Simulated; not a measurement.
# Carriers in MnHO2, part 4 of 4

How do electrons and holes move in MnHO2? Find the band edges, their curvature and the transport coefficients against doping.

DFT PBEsol+U, scalar-relativistic, plane waves, PAW.

So far, gap on the ground-state mesh (eV): step 2 (a first look on a coarse mesh) 0.765; step 3 (relaxing the structure) 0.754; step 4 (tighter thresholds) 0.757.

### Step 7. Locating the extrema

input.yaml reads:

```yaml
crystal:
  lattice:
    - [2.8516198333, -1.453183763, 0.0204700716]
    - [2.8516198333, 1.453183763, 0.0204700716]
    - [-1.4095986891, 0.0, 4.4553000489]
  atoms:
    - { symbol: Mn, position: [0.0227088956, 0.0227088956, 0.9805377429], spin: 3.71 }
    - { symbol: H, position: [0.5184950239, 0.5184950239, 0.4585392114] }
    - { symbol: O, position: [0.4414609605, 0.4414609605, 0.2143472627] }
    - { symbol: O, position: [0.61028512, 0.61028512, 0.7617897829] }
kpoints:
  mp_grid: { grid: [10, 10, 6] }
hamiltonian:
  xc: pbesol
  hubbard: { sites: [{ species: Mn, l: d, u_eff: 3.9 }] }
scf:
  occupations: { method: gaussian, width: 0.01 }
  n_extra_bands: 10
output:
  eigenvalues: true
  populations: true
  eigenstates:
    kpoints:
      - [0.136206917, -0.136206917, -0.5]
      - [0.149511443, -0.122902392, -0.506576628]
      - [0.129426939, -0.129426939, -0.5]
      - [0.136302422, -0.136111412, -0.47921334]
      - [0.140820469, -0.122005028, -0.504650378]
      - [0.150408806, -0.131593365, -0.504650378]
      - [0.14568217, -0.126731664, -0.489951989]
      - [0.145547105, -0.126866729, -0.519348767]
      [... 30 more points cut here ...]
magnetization:
  spin_polarized: true
checkpoint:
  read: start.run
  write: ck
  compress: false
  write_wavefunctions: false
  write_every: 100000
```

On the command line:

```console
$ dft run input.yaml --threads 2 --pin off --max-ram 5120MiB --backend cpu --events-out ev --progress --plain --runs-dir out
```

Numbers of over 12 decimals in the logs are rounded to 6 here.

Output:

```text
[...]
Crystal: 4 atoms, lattice volume = 37.009 Å³
Basis set: ecut = 420 eV, 737 PW (Γ)
Bands: 24, of which v1, the nominal top of the filled ones, is band 14 counted from 1 (13 counted from 0)
Symmetry: 2 space group operations
[...]
k-points: 172 of 600 (time reversal used)
[...]
k-point 171 ↓: bands = [... 10 lower, 5.1311, 5.2454, 10.5689, 11.4720, 11.6132, 12.1244, 12.1632, 16.4343, ... 6 higher]
Occupation matrices written to <dir>
--- Löwdin populations: 4 sites ---
  site symbol       q [e]    m [muB]
     0     Mn     13.5667     3.9463
     1      H      0.6441     0.0079
     2      O      6.8068     0.0156
     3      O      6.8273     0.0027
  spilling = 0.005540 (of n_electrons = 28.000000)
[key lines of the parts left out:]
SCF converged after 2 iterations
Magnetization: 4.0000 μB (16.0000 up, 12.0000 down)
Free energy (F): -5005.019379 eV
Fermi energy:    8.307851 eV
```

It took 15 s on 2 threads of Intel Xeon Platinum 8259CL at 2.50GHz (Skylake/Cascade Lake), shared host; peak memory 0.65 GiB; 28 s of CPU time.

The cell carries a net spin moment of 4.00 μB and an absolute one of 4.20 μB.

### Step 8. Curvature at the band edges

Central differences along 13 directions give the curvature at each extremum. Two step lengths are used, which the caption names.

input.yaml, the sections that differ from step 7:

```yaml
output:
  eigenvalues: true
  populations: true
  eigenstates:
    kpoints:
      - [0.14390068, -0.14390068, -0.5]
      - [0.147531475, -0.140269885, -0.501794757]
      - [0.142050429, -0.142050429, -0.5]
      - [0.143926743, -0.143874617, -0.494327336]
      - [0.145159715, -0.140024995, -0.501269085]
      - [0.147776365, -0.142641645, -0.501269085]
      - [0.14648647, -0.141314891, -0.497257905]
      - [0.14644961, -0.14135175, -0.505280264]
      [... 204 more points cut here ...]
# crystal, kpoints, hamiltonian, scf, magnetization, checkpoint: as in step 7
```

Output:

```text
[...]
Crystal: 4 atoms, lattice volume = 37.009 Å³
Basis set: ecut = 420 eV, 737 PW (Γ)
Bands: 24, of which v1, the nominal top of the filled ones, is band 14 counted from 1 (13 counted from 0)
Symmetry: 2 space group operations
[...]
k-points: 172 of 600 (time reversal used)
[...]
SCF iter   2: F=-5005.019379 eV  HF=-5005.019379 eV  |F-HF|=2.18e-11  |Δ(HF+E_count)|=   1.55e-9  Δρ=1.98e-7 (↑1.98e-7 ↓1.83e-7)  dr2=1.60e-11  dr2_m=3.63e-12  M=4.000 μB ∫|m|=4.190 μB  ethr=1.00e-12  ⟨swp⟩=4.5  Hψ=23931  notcnv=0
SCF 1 converged in 2 iterations: F = -5005.019379 eV  dr2 = 1.60e-11
[...]
SCF converged after 2 iterations
Magnetization: 4.0000 μB (16.0000 up, 12.0000 down)
Absolute magnetization: 4.1980 μB (∫|ρ↑−ρ↓|, with the PAW one-centre terms)
[...]
Per-site moments (μB) at R_I (Å): [(3.375380, 0.794226), (0.00612384, 0.451787), (-0.000839693, 0.451787), (-0.012103, 0.560270)]
Free energy (F): -5005.019379 eV
[...]
Internal energy: -5005.019379 eV  (E = F + TS)
E sigma→0 (E₀):  -5005.019379 eV
Fermi energy:    8.307851 eV
[...]
--- Band table (eV; the first three rows and the last of 344) ---
  k-point 0 ↑: bands = [... 10 lower, 3.4334, 3.9299, 5.5799, 5.6410, 6.1370, 7.9295, 9.9259, 11.8640, ... 6 higher]
  k-point 1 ↑: bands = [... 10 lower, 3.4286, 3.6926, 5.6635, 5.7210, 5.9624, 7.8675, 9.8637, 12.2846, ... 6 higher]
  k-point 2 ↑: bands = [... 10 lower, 3.3255, 3.4206, 5.7313, 5.8336, 5.9364, 7.7204, 9.7328, 13.0374, ... 6 higher]
  k-point 171 ↓: bands = [... 10 lower, 5.1311, 5.2454, 10.5689, 11.4720, 11.6132, 12.1244, 12.1632, 16.4343, ... 6 higher]
Occupation matrices written to <dir>
--- Löwdin populations: 4 sites ---
  site symbol       q [e]    m [muB]
     0     Mn     13.5667     3.9463
     1      H      0.6441     0.0079
     2      O      6.8068     0.0156
     3      O      6.8273     0.0027
  spilling = 0.005540 (of n_electrons = 28.000000)
```

Elapsed: 25 s, on 2 threads; peak memory 0.65 GiB; 48 s of CPU time.

Numbers from this step:

* gap: 0.7231 eV
* least direct gap at the extrema: 1.379 eV

Principal masses from central differences at 0.008 and 0.03 1/Å; none where several bands meet, where no mass tensor could be fitted or where the gap at the point is too small for a parabola; further search points (duplicates, points on the flank of a listed extremum, points without a mass tensor) are left out. Band extrema:

| band | point | k1 | k2 | k3 | valleys in the zone | degeneracy | E - E_VBM (eV) | direct gap there (eV) | m1 (m_e) | m2 (m_e) | m3 (m_e) | DOS mass of one valley (m_e) | conductivity mass (m_e) | non-parabolicity (1/eV) |
| --- | --- | --- | --- | --- | --- | --- | --- | --- | --- | --- | --- | --- | --- | --- |
| conduction | (0.14,-0.14,-0.5) | 0.1439 | -0.1439 | -0.5 | 2 | 1 | 0.7231 | 1.379 | 0.993 | 1.09 | 1.45 | 1.16 | 1.15 | - |
| valence | Γ | 0 | 0 | 0 | 1 | 1 | 0 | 1.996 | 0.633 | 2.11 | 3.72 | 1.71 | 1.29 | - |
| valence | V | 0 | -0.5 | 0 | 2 | 1 | -0.4694 | 1.864 | 0.806 | 3.66 | 11.2 | 3.21 | 1.87 | - |

Cartesian directions of the cell. Directional masses, by row:

| band | point | branch from the edge | offset from the edge (eV) | m along 100 (m_e) | m along 010 (m_e) | m along 001 (m_e) | m along 110 (m_e) | m along 101 (m_e) | m along 011 (m_e) | m along 111 (m_e) |
| --- | --- | --- | --- | --- | --- | --- | --- | --- | --- | --- |
| conduction | (0.14,-0.14,-0.5) | 1 | 0 | 1.31 | 0.993 | 1.2 | 1.13 | 1.44 | 1.08 | 1.25 |
| valence | Γ | 1 | 0 | 0.649 | 2.12 | 3.25 | 0.991 | 0.873 | 2.56 | 1.08 |
| valence | V | 1 | 0 | 1.06 | 2 | 6.04 | 3.15 | 1.33 | 6.3 | 3.49 |

The refined gap is 0.723 eV, 34 meV under the value on the ground-state mesh, which misses an extremum.

### Step 9. Summary of results

| Quantity | Value |
| --- | --- |
| gap | 0.723 eV, indirect |
| valence-band maximum | Γ |
| conduction-band minimum | k = (0.14, -0.14, -0.5) |
| electron masses (mₑ) | 0.993, 1.09, 1.45 |
| electron valleys | 2 |
| hole masses (mₑ) | 0.633, 2.11, 3.72 |

In words: MnHO2 has an indirect gap of 0.72 eV at this level, from Γ to k = (0.14, -0.14, -0.5), with conductivity masses of 1.1 mₑ (from the curvature) for electrons and 1.3 mₑ for holes. Semilocal functionals usually give gaps that are too small, and light masses that are too light along with them. The magnetic state is the one reached from the typed moments and may not be the lowest. The cell carries a net moment that comes from the starting order; the ground state may order otherwise, with other bands. Heavy hole masses rest on level differences of a few meV, which the changing plane-wave count disturbs at this cutoff; they can be off by a quarter. With a net moment the two band edges can belong to opposite spins, so this gap need not be an optical one.

[Launcher and loader lines and one remark on files are left out of these logs.]

[Logs are printed without paths, hosts, clocks, repeated set-up lines and the standing remarks that a program may print on its own settings, such as how far it seeks lower states.]

[Hosts, paths, dates, database ids (printed as entryN), source tags and the programs' standing remarks are cut or masked in the printed files.]
